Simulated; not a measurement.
**Polarisability and absorbance of two-dimensional MgVOF2 (model structure)**

Wanted: the polarisability per area and the absorbance of a MgVOF2 (model structure) sheet. The cell was made here by substitution or stacking, whether or not such a phase is known.

Method: DFT, PBE, plane-wave PAW, default files, scalar-relativistic, independent-particle optical response without local fields.

## (1) Starting point

The cell holds 5 atoms: 1 V, 1 Mg, 2 F and 1 O. Cell: a = 3.698 Å, b = 3.360 Å, c = 29.432 Å, α = 90.0°, β = 90.0°, γ = 90.0°. All Cl replaced by F in a single layer of MgVCl2O. Vacuum lies along c. The height across the vacuum is the one that the program set for its solve, not the one typed.

## (2) Relaxation

The structure was built or cut out here, so it is relaxed before any spectrum is computed.

This step: DFT, PBE, plane-wave PAW, default files, scalar-relativistic, relaxation.

Contents of input.yaml:

```yaml
crystal:
  lattice:
    - [3.69796008, 0.0, 0.0]
    - [0.0, 3.3597206, 0.0]
    - [0.0, 0.0, 19.28850829]
  atoms:
    - { symbol: V, position: [0.50041859, 0.0, 0.501351], spin: 2.0 }
    - { symbol: Mg, position: [0.00203253, 0.5, 0.495505] }
    - { symbol: F, position: [0.49498188, 0.5, 0.5730026] }
    - { symbol: F, position: [0.49992749, 0.5, 0.4269974] }
    - { symbol: O, position: [0.0, 0.0, 0.49838475] }
  periodic: [true, true, false]
magnetization:
  spin_polarized: true
kpoints:
  mp_grid: { grid: [7, 8, 1] }
scf:
  occupations: { method: fermi_dirac, width: 0.05 }
hamiltonian:
  xc: pbe
  pseudopotentials: { kind: paw }
output:
  forces: true
  stress: true
relax:
  f_tol: 0.02
  max_steps: 50
  cell: {}
```

Run with:

```bash
$ dft run input.yaml --threads 4 --pin off --max-ram 8192MiB --backend cpu --events-out ev --progress --plain --runs-dir out
```

Numbers of over 12 decimals in the logs are rounded to 6 here.

The log of the run:

```text
Warning: crystal.periodic: the lattice vector that does not repeat stood 0.000° off the slab's normal, 19.289 Å along it as the deck builds it. The run solves the slab on a vector along the normal, 29.432 Å long, with every atom where it was (on the deck's vector they left 16.47 Å outside them, and the widest stretch free of ions among them is 1.38 Å). A fractional position that the run reports is one of the run's ce [...]
crystal.periodic: the lattice vector that does not repeat stood 0.000° off the slab's normal, 19.289 Å along it as the deck builds it. The run solves the slab on a vector along the normal, 29.432 Å long, with every atom where it was (on the deck's vector they left 16.47 Å outside them, and the widest stretch free of ions among them is 1.38 Å). A fractional position that the run reports is one of the run's cell, which [...]
Engine: dft, x86_64-unknown-linux-gnu
Pseudopotentials: kind: paw
Pseudopotential: V, paw, valence charge 13, recommended cutoff 420 eV (normal), V.paw
Pseudopotential: Mg, paw, valence charge 10, recommended cutoff 420 eV (normal), Mg.paw
Pseudopotential: F, paw, valence charge 7, recommended cutoff 420 eV (normal), F.paw
Pseudopotential: O, paw, valence charge 6, recommended cutoff 420 eV (normal), O.paw
Functional definition: PBE
  parameter kappa = 0.804
  parameter beta = 0.066725
  exchange = pbe_x(kappa = kappa, mu = beta*pi^2/3)
  correlation = pbe_c(beta = beta)
Crystal: 5 atoms, lattice volume = 365.672 Å³
Basis set: ecut = 420 eV, 7185 PW (Γ), exchange–correlation on 50×48×400 points (8 copies of the dense FFT grid, shifted against one another)
Bands: 28, of which v1, the nominal top of the filled ones, is band 22 counted from 1 (21 counted from 0)
Symmetry: 2 space group operations
Space group: Pm (ITA 6), of the structure as read, at distance tolerance 7.2e-5 Å
Magnetic group: BNS 6.18 (UNI 25), of the structure as read, at distance tolerance 7.2e-5 Å
k-points: 20 of 56 (time reversal used)
Non-local potential: V, projectors of the file, l = 0: 3, l = 1: 2, l = 2: 3, l = 3: 1
Non-local potential: Mg, projectors of the file, l = 0: 3, l = 1: 2, l = 2: 1
Non-local potential: F, projectors of the file, l = 0: 2, l = 1: 2, l = 2: 1
Non-local potential: O, projectors of the file, l = 0: 2, l = 1: 2, l = 2: 1
PAW form: soft (Blöchl's): semilocal exchange-correlation on the pseudo side does not see the compensation charge
PAW one-centre angular grid: V, 590 points (default); XC on 64 Gauss nodes
PAW one-centre angular grid: Mg, 110 points (default); XC on 64 Gauss nodes
PAW one-centre angular grid: F, 110 points (default); XC on 64 Gauss nodes
PAW one-centre angular grid: O, 110 points (default); XC on 64 Gauss nodes
Initial density: superposition of atomic densities (neutral atoms: chi_scale 0, normalization atom)
Starting moments: Σ|m| = 2 μB on 1 of 5 sites
Initial wavefunctions: pseudopotential atomic-orbital guess
Functional: x = pbe(κ = 0.804, μ = 0.219515), c = pbe(β = 0.066725)
SCF iter   1: F=—  HF=-7023.713949 eV  |F-HF|=—  |Δ(HF+E_count)|=         —  Δρ=3.27e-2 (↑3.27e-2 ↓2.93e-2)  dr2=1.23e1  dr2_m=2.18e-1  M=2.307 μB ∫|m|=2.317 μB  β_m=0.30  ethr=3.10e-3  ⟨swp⟩=17.0  Hψ=8909  notcnv=0
Mixer restart at iter 1: flushing history
preconditioner: auto → LDOS  [metal: Δε(μ)=0.041 eV  Ē_g=11.055 eV  σ=0.050 eV  W_gap=0.20  n_scr=40 (ndim 8)  ℏωp=8.9 eV  f_vac=0.809  D(μ)=1.68/eV (n_scr^D=8)]
spin=Collinear: LDOS preconditioning applied to the charge; magnetization (m = ρ↑ − ρ↓) channel mixes plain (no charge-response kernel on spin).
SCF iter   2: F=—  HF=-7021.517871 eV  |F-HF|=—  |Δ(HF+E_count)|=    2.20e0  Δρ=1.83e-2 (↑1.83e-2 ↓1.58e-2)  dr2=4.07e0  dr2_m=1.10e-1  M=2.328 μB ∫|m|=2.341 μB  β_m=0.49  ethr=3.10e-3  ⟨swp⟩=3.6  Hψ=2801  notcnv=0  defer=14
SCF iter   3: F=—  HF=-7020.878106 eV  |F-HF|=—  |Δ(HF+E_count)|=   6.40e-1  Δρ=4.42e-3 (↑4.42e-3 ↓4.11e-3)  dr2=1.02e-1  dr2_m=1.06e-2  M=2.373 μB ∫|m|=2.391 μB  β_m=0.61  ethr=3.10e-3  ⟨swp⟩=5.3  Hψ=2890  notcnv=0  defer=18
SCF iter   4: F=—  HF=-7020.957802 eV  |F-HF|=—  |Δ(HF+E_count)|=         —  Δρ=3.91e-3 (↑3.74e-3 ↓3.91e-3)  dr2=1.74e-2  dr2_m=4.29e-2  M=2.593 μB ∫|m|=2.617 μB  β_m=0.61  ethr=2.38e-4  ⟨swp⟩=4.2  Hψ=2890  notcnv=0  defer=16
SCF iter   5: F=—  HF=-7020.959708 eV  |F-HF|=—  |Δ(HF+E_count)|=   1.91e-3  Δρ=2.17e-3 (↑2.02e-3 ↓2.17e-3)  dr2=1.32e-3  dr2_m=1.39e-2  M=2.645 μB ∫|m|=2.670 μB  β_m=0.80  ethr=4.04e-5  ⟨swp⟩=3.0  Hψ=2438  notcnv=0  defer=16
SCF iter   6: F=—  HF=-7020.963983 eV  |F-HF|=—  |Δ(HF+E_count)|=   4.28e-3  Δρ=7.94e-4 (↑7.63e-4 ↓7.94e-4)  dr2=1.12e-3  dr2_m=1.43e-3  M=2.752 μB ∫|m|=2.778 μB  β_m=0.89  ethr=3.08e-6  ⟨swp⟩=3.8  Hψ=3133  notcnv=0  defer=16
SCF iter   7: F=—  HF=-7020.964609 eV  |F-HF|=—  |Δ(HF+E_count)|=   6.25e-4  Δρ=3.45e-4 (↑3.45e-4 ↓2.70e-4)  dr2=1.80e-4  dr2_m=2.35e-4  M=2.793 μB ∫|m|=2.820 μB  β_m=0.95  ethr=2.60e-6  ⟨swp⟩=2.8  Hψ=2562  notcnv=0  defer=16
SCF iter   8: F=—  HF=-7020.964842 eV  |F-HF|=—  |Δ(HF+E_count)|=   2.33e-4  Δρ=1.53e-4 (↑1.53e-4 ↓1.47e-4)  dr2=5.81e-5  dr2_m=5.02e-5  M=2.826 μB ∫|m|=2.854 μB  β_m=0.86  ethr=4.18e-7  ⟨swp⟩=3.3  Hψ=2807  notcnv=0  defer=16
SCF iter   9: F=—  HF=-7020.965468 eV  |F-HF|=—  |Δ(HF+E_count)|=   6.27e-4  Δρ=2.90e-5 (↑2.90e-5 ↓2.74e-5)  dr2=4.13e-6  dr2_m=7.82e-7  M=2.820 μB ∫|m|=2.848 μB  β_m=0.82  ethr=1.35e-7  ⟨swp⟩=2.9  Hψ=2508  notcnv=0  defer=16
SCF iter  10: F=—  HF=-7020.965472 eV  |F-HF|=—  |Δ(HF+E_count)|=   3.87e-6  Δρ=1.39e-5 (↑1.39e-5 ↓1.14e-5)  dr2=2.91e-7  dr2_m=4.07e-7  M=2.819 μB ∫|m|=2.847 μB  β_m=0.91  ethr=9.60e-9  ⟨swp⟩=3.7  Hψ=2743  notcnv=0  defer=16
SCF iter  11: F=—  HF=-7020.965473 eV  |F-HF|=—  |Δ(HF+E_count)|=   7.53e-7  Δρ=6.08e-6 (↑6.08e-6 ↓2.13e-6)  dr2=8.11e-8  dr2_m=3.40e-8  M=2.820 μB ∫|m|=2.848 μB  β_m=0.87  ethr=6.76e-10  ⟨swp⟩=2.9  Hψ=2345  notcnv=0  defer=16
SCF iter  12: F=—  HF=-7020.965473 eV  |F-HF|=—  |Δ(HF+E_count)|=   4.00e-9  Δρ=3.15e-6 (↑3.15e-6 ↓2.25e-6)  dr2=2.38e-8  dr2_m=1.39e-8  M=2.820 μB ∫|m|=2.848 μB  β_m=0.94  ethr=1.89e-10  ⟨swp⟩=4.0  Hψ=5252  notcnv=0
SCF iter  13: F=-7020.965473 eV  HF=-7020.965473 eV  |F-HF|=5.11e-8  |Δ(HF+E_count)|=   8.73e-8  Δρ=5.99e-7 (↑5.99e-7 ↓4.51e-7)  dr2=2.13e-9  dr2_m=1.89e-10  M=2.820 μB ∫|m|=2.848 μB  ethr=5.54e-11  ⟨swp⟩=4.2  Hψ=3416  notcnv=0
SCF 1 converged in 13 iterations: F = -7020.965473 eV  dr2 = 2.13e-9
  greatest PAW one-centre occupation: 1.002 electrons in one spin orbital (limit 2), on the V atom at site 0 (counted from 0), in its partial waves of l = 1
[...]
relax step  25: F+E_penalty+E_count = -7024.32883025 eV  Δ(F+E_penalty+E_count) = -6.420e-4 eV  max|allowed force component| = 1.264e-2 eV/Å  Δτ_max = 0.0021 Å  P = +0.024 N/m  Ω = 399.121 Å³  energy of the carried Pulay correction = -6.483e-3 eV  fix = [c, alpha, beta]  reactions: c -0.000 N/m; beta +0.000 N/m/rad  (6 SCF iters, dr2 threshold 5.22e-8 eV, accepted)
relax step  26: F+E_penalty+E_count = -7024.33800061 eV  Δ(F+E_penalty+E_count) = -9.170e-3 eV  max|allowed force component| = 1.264e-2 eV/Å  Δτ_max = 0.0000 Å  P = +0.101 N/m  Ω = 399.121 Å³  fix = [c, alpha, beta]  reactions: c +0.000 N/m; beta -0.000 N/m/rad  stress off target by 2.02e-1 N/m on what of the cell is left free  SCF on the basis re-selected at this cell (its energy is not comparable with the rows above)  (10 SCF iters)
relax step  27: F+E_penalty+E_count = -7024.33792914 eV  Δ(F+E_penalty+E_count) = +7.146e-5 eV  max|allowed force component| = 3.848e-2 eV/Å  Δτ_max = 0.0054 Å  P = -0.031 N/m  Ω = 399.535 Å³  energy of the carried Pulay correction = -2.354e-4 eV  fix = [c, alpha, beta]  reactions: c +0.000 N/m; beta -0.000 N/m/rad  (6 SCF iters, dr2 threshold 6.23e-8 eV, accepted)
relax step  28: F+E_penalty+E_count = -7024.33798861 eV  Δ(F+E_penalty+E_count) = -5.947e-5 eV  max|allowed force component| = 4.588e-3 eV/Å  Δτ_max = 0.0044 Å  P = +0.001 N/m  Ω = 399.626 Å³  energy of the carried Pulay correction = -2.874e-4 eV  fix = [c, alpha, beta]  reactions: c +0.000 N/m; beta +0.000 N/m/rad  (5 SCF iters, dr2 threshold 9.25e-8 eV, accepted)
iter 1 solved again at ethr=1.08e-6 eV; its pass at ethr=3.10e-3 eV (dr2=4.66e-4 eV) is discarded
SCF iter   1: F=—  HF=-7024.337986 eV  |F-HF|=—  |Δ(HF+E_count)|=         —  Δρ=1.01e-5 (↑1.01e-5 ↓8.03e-6)  dr2=1.04e-7  dr2_m=1.90e-8  M=3.000 μB ∫|m|=3.092 μB  β_m=0.65  ethr=1.08e-6  ⟨swp⟩=4.8  Hψ=10616  notcnv=0
eigensolver tolerance schedule: the retry pair's looser diagonalisation over-reported the residual by 4460.43 of it (diagonalisation noise at an unbounded share of the residual, at the tolerance the schedule requests for it); recorded, not acted on — ethr = c·dr2/N_el stays at c = 1.0e-1
preconditioner: auto → LDOS  [metal: Δε(μ)=0.022 eV  Ē_g=9.859 eV  σ=0.050 eV  W_gap=0.11  n_scr=24 (ndim 8)  ℏωp=8.9 eV  f_vac=0.803  D(μ)=2.23/eV (n_scr^D=8)]
spin=Collinear: LDOS preconditioning applied to the charge; magnetization (m = ρ↑ − ρ↓) channel mixes plain (no charge-response kernel on spin).
SCF iter   2: F=—  HF=-7024.338232 eV  |F-HF|=—  |Δ(HF+E_count)|=   2.45e-4  Δρ=3.68e-6 (↑3.68e-6 ↓2.94e-6)  dr2=2.01e-8  dr2_m=2.80e-9  M=3.000 μB ∫|m|=3.092 μB  β_m=0.58  ethr=2.43e-10  ⟨swp⟩=4.8  Hψ=3483  notcnv=0
SCF iter   3: F=—  HF=-7024.338294 eV  |F-HF|=—  |Δ(HF+E_count)|=   6.29e-5  Δρ=1.20e-6 (↑1.20e-6 ↓1.09e-6)  dr2=8.66e-9  dr2_m=3.09e-10  M=3.000 μB ∫|m|=3.092 μB  β_m=0.53  ethr=4.68e-11  ⟨swp⟩=3.4  Hψ=2031  notcnv=0
SCF iter   4: F=—  HF=-7024.338304 eV  |F-HF|=—  |Δ(HF+E_count)|=   9.39e-6  Δρ=2.71e-7 (↑2.53e-7 ↓2.71e-7)  dr2=7.06e-10  dr2_m=7.80e-11  M=3.000 μB ∫|m|=3.092 μB  β_m=0.56  ethr=2.01e-11  ⟨swp⟩=3.0  Hψ=1839  notcnv=0
SCF iter   5: F=—  HF=-7024.338304 eV  |F-HF|=—  |Δ(HF+E_count)|=   2.46e-7  Δρ=1.66e-7 (↑1.66e-7 ↓9.51e-8)  dr2=3.00e-10  dr2_m=2.96e-11  M=3.000 μB ∫|m|=3.092 μB  β_m=0.75  ethr=1.64e-12  ⟨swp⟩=4.3  Hψ=2618  notcnv=0
SCF iter   6: F=—  HF=-7024.338304 eV  |F-HF|=—  |Δ(HF+E_count)|=   2.28e-7  Δρ=7.64e-8 (↑7.64e-8 ↓5.34e-8)  dr2=2.46e-11  dr2_m=7.82e-12  M=3.000 μB ∫|m|=3.092 μB  β_m=0.81  ethr=1.00e-12  ⟨swp⟩=2.3  Hψ=1542  notcnv=0
iter 7 met the thresholds in force, and the SCF goes on: an eigenvalue changes by 1.35 meV, over its tolerance of 0.05 meV (output.eigenvalues, Limitations)
SCF iter   7: F=-7024.338304 eV  HF=-7024.338304 eV  |F-HF|=1.65e-8  |Δ(HF+E_count)|=   7.51e-8  Δρ=2.19e-8 (↑2.19e-8 ↓1.44e-8)  dr2=3.53e-12  dr2_m=4.69e-13  M=3.000 μB ∫|m|=3.092 μB  β_m=0.81  ethr=1.00e-12  ⟨swp⟩=4.3  Hψ=4652  notcnv=0
SCF iter   8: F=-7024.338304 eV  HF=-7024.338304 eV  |F-HF|=1.02e-10  |Δ(HF+E_count)|=   1.64e-8  Δρ=1.14e-8 (↑1.14e-8 ↓4.97e-9)  dr2=8.80e-13  dr2_m=1.57e-13  M=3.000 μB ∫|m|=3.092 μB  ethr=1.00e-12  ⟨swp⟩=3.3  Hψ=3720  notcnv=0
SCF 29 converged in 8 iterations: F = -7024.338304 eV  dr2 = 8.80e-13
relax step  29: F+E_penalty+E_count = -7024.33830438 eV  Δ(F+E_penalty+E_count) = -3.158e-4 eV  max|allowed force component| = 4.591e-3 eV/Å  Δτ_max = 0.0000 Å  P = +0.003 N/m  Ω = 399.626 Å³  fix = [c, alpha, beta]  reactions: c +0.000 N/m; beta -0.000 N/m/rad  stress off target by 9.98e-3 N/m on what of the cell is left free  SCF on the basis re-selected at this cell (its energy is not comparable with the rows above)  (8 SCF iters)
basis re-selected at this cell: Δ(F+E_penalty+E_count) = -3.158e-4 eV, ΔP = +0.002 N/m vs the last step (what re-selecting the basis moved, of the pressure what is left beyond the Pulay correction that the steps carried, after the strain that the cell walked since its last selection, with what the two solves' SCF thresholds leave and, on support functions, any second-order correction that the steps lacked; it is no m [...]
SCF converged after 8 iterations
an eigenvalue changed by more than its tolerance at an iteration that met the thresholds in force, so the SCF went on 1 time: the last check found none over its tolerance
Magnetization: 3.0000 μB (23.0000 up, 20.0000 down)
Absolute magnetization: 3.0958 μB (∫|ρ↑−ρ↓|, with the PAW one-centre terms)
Spin contamination: 0.0119 ħ² per cell (⟨S²⟩ above its minimum at these occupations)
Per-site moments (μB) at R_I (Å): [(1.925326, 0.798691), (0.00107664, 0.791298), (0.029891, 0.824311), (0.00582831, 0.791298), (-0.023153, 0.798691)]
Free energy (F): -7024.338304 eV
Harris-Foulkes:  -7024.338304 eV  (|F-HF|=1.02e-10)
Internal energy: -7024.320099 eV  (E = F + TS)
E sigma→0 (E₀):  -7024.329202 eV
Entropy (-TS):   -0.018205 eV (-3.641 meV/atom)
Fermi energy:    -3.583899 eV
--- Per-component energies (eV) ---
  E_band       = -1186.188699
  E_kinetic    = 1000.762658
  E_local      = -79621.697841  (includes V_loc(G=0)·N_el)
  E_nonlocal   = 250.351826
  E_hartree    = 39041.609479
  E_xc         = -391.374972
  E_vxc        = -499.377733  (∫ρ·V_xc dr)
  E_paw        = -1968.505455  (= ΣΔE_a)
  E_vpaw       = -399.453322  (= ΣTr[D̂ρ^β])
  E_aug_tail   = 0.006846  (compensation charges beyond the density's cutoff)
  E_ewald      = 34664.527362
  E_smearing   = -0.018205  (= −TS)
  E_closure    = 0.000000  (closes the sum)
  Σ components = -7024.338304   (vs F -7024.338304, Δ=0.00e0)
--- Forces (eV/Å), atoms counted from 1 ---
  atom   1  V      0.00008957    -0.00000000    -0.00238709
  atom   2  Mg     0.00246593    -0.00000000     0.00224705
  atom   3  F      0.00001369     0.00000000     0.00146936
  atom   4  F     -0.00318747     0.00000000    -0.00459132
  atom   5  O      0.00061833    -0.00000000     0.00326027
  max |Σ_I F_I| component: 1.73e-6 eV/Å
--- 2D stress c σ (N/m, compression-positive) ---
       -0.003665       0.000000       0.000000
        0.000000       0.009979      -0.000000
        0.000000      -0.000000      -0.000000
  P = ½ c Tr σ = 0.0032 N/m
--- Relaxed structure (26 steps of the walk, 25 accepted, 3 SCFs on fresh bases) ---
  F+E_penalty+E_count = -7024.33830438 eV   max|allowed force component| = 4.591e-3 eV/Å   (the final SCF, on the basis selected at the relaxed cell)
  cell:  # Å, volume = 399.6263 Å³
    - [3.399240, 0.0, 0]
    - [0.0, 3.994348, 0.0]
    - [0, 0.0, 29.432445]
  atoms:
    - { symbol: V, position: [0.499425, 0.0, 0.362546] }
    - { symbol: Mg, position: [-0.000447745, 0.500000, 0.303529] }
    - { symbol: F, position: [0.499328, 0.500000, 0.364854] }
    - { symbol: F, position: [0.499633, 0.500000, 0.273291] }
    - { symbol: O, position: [-0.000577293, 0.0, 0.331033] }
```

Run time: 3.5 min. Hardware: 4 threads of Intel Xeon 6975P-C (Granite Rapids), shared host; peak memory 1 GiB.

With the open boundary the program solves in a cell lengthened to 29.4 Å along the normal; volumes below are of that cell.

The steps of the relaxation (22 of 29):

| step | energy less that of the first step (eV) | largest force component (eV/Å) | volume (Å³) |
| --- | --- | --- | --- |
| 1 | 0.0000 | 1.2852 | 365.67 |
| 2 | -1.6856 | 0.4261 | 400.88 |
| 4 | -2.2654 | 0.1965 | 442.47 |
| 5 | -2.2727 | 0.2322 | 444.58 |
| 6 | -2.3449 | 0.3866 | 450.50 |
| 8 | -2.6560 | 0.2680 | 424.40 |
| 9 | -2.7630 | 0.7656 | 409.80 |
| 10 | -2.9826 | 0.4807 | 392.86 |
| 12 | -3.1424 | 0.1972 | 375.95 |
| 13 | -3.1449 | 0.3407 | 379.99 |
| 14 | -3.1695 | 0.0578 | 379.46 |
| 16 | -3.1861 | 0.2422 | 391.52 |
| 17 | -3.1750 | 0.1769 | 397.84 |
| 18 | -3.2079 | 0.0382 | 388.33 |
| 20* | -3.3275 | 0.0187 | 389.06 |
| 21 | -3.3601 | 0.0362 | 395.07 |
| 22 | -3.3620 | 0.0735 | 399.01 |
| 24 | -3.3627 | 0.0148 | 399.82 |
| 25 | -3.3634 | 0.0126 | 399.12 |
| 26* | -3.3725 | 0.0126 | 399.12 |
| 28 | -3.3725 | 0.0046 | 399.63 |
| 29* | -3.3728 | 0.0046 | 399.63 |

Relaxation steps marked * repeat the geometry before them on a plane-wave basis chosen anew for their cell, so energy and pressure can jump there. Other such steps can lie between the rows shown. Relaxation step 17 was tried and not accepted.

Forces are held to the 2 operations that the run works with; a distortion that breaks them can't arise in this run.

| cell as run | before | after | change |
| --- | --- | --- | --- |
| a (Å) | 3.698 | 3.399 | -8.1 % |
| b (Å) | 3.360 | 3.994 | +18.9 % |

The atoms that moved most (Å, along periodic axes as changes of fractional coordinates times the final cell, across vacuum about the mean position):

| atom | dx | dy | dz | length |
| --- | --- | --- | --- | --- |
| V1 | -0.003 | 0.000 | 1.000 | 1.000 |
| Mg2 | -0.008 | 0.000 | -0.624 | 0.624 |
| F3 | 0.015 | 0.000 | -0.314 | 0.314 |
| F4 | -0.001 | 0.000 | -0.193 | 0.193 |
| O5 | -0.002 | 0.000 | 0.130 | 0.130 |

The relaxed structure:

```cif
data_structure
_symmetry_space_group_name_H-M 'P 1'
_symmetry_Int_Tables_number 1
_cell_length_a 3.3992
_cell_length_b 3.9943
_cell_length_c 29.4324
_cell_angle_alpha 90.000
_cell_angle_beta 90.000
_cell_angle_gamma 90.000
_cell_volume 399.63
loop_
_atom_site_label
_atom_site_type_symbol
_atom_site_fract_x
_atom_site_fract_y
_atom_site_fract_z
_atom_site_occupancy
V1 V 0.49942 0.00000 0.36255 1
Mg2 Mg 0.99955 0.50000 0.30353 1
F3 F 0.49933 0.50000 0.36485 1
F4 F 0.49963 0.50000 0.27329 1
O5 O 0.99942 0.00000 0.33103 1
```

The relaxation ends with a largest force component of 0.0046 eV/Å.

[end of part 1 of 2]

[Logs are printed without paths, hosts, clocks, repeated set-up lines and the standing remarks that a program may print on its own settings, such as how far it seeks lower states.]

[Hosts, paths, dates, database ids (printed as entryN), source tags and the programs' standing remarks are cut or masked in the printed files.]
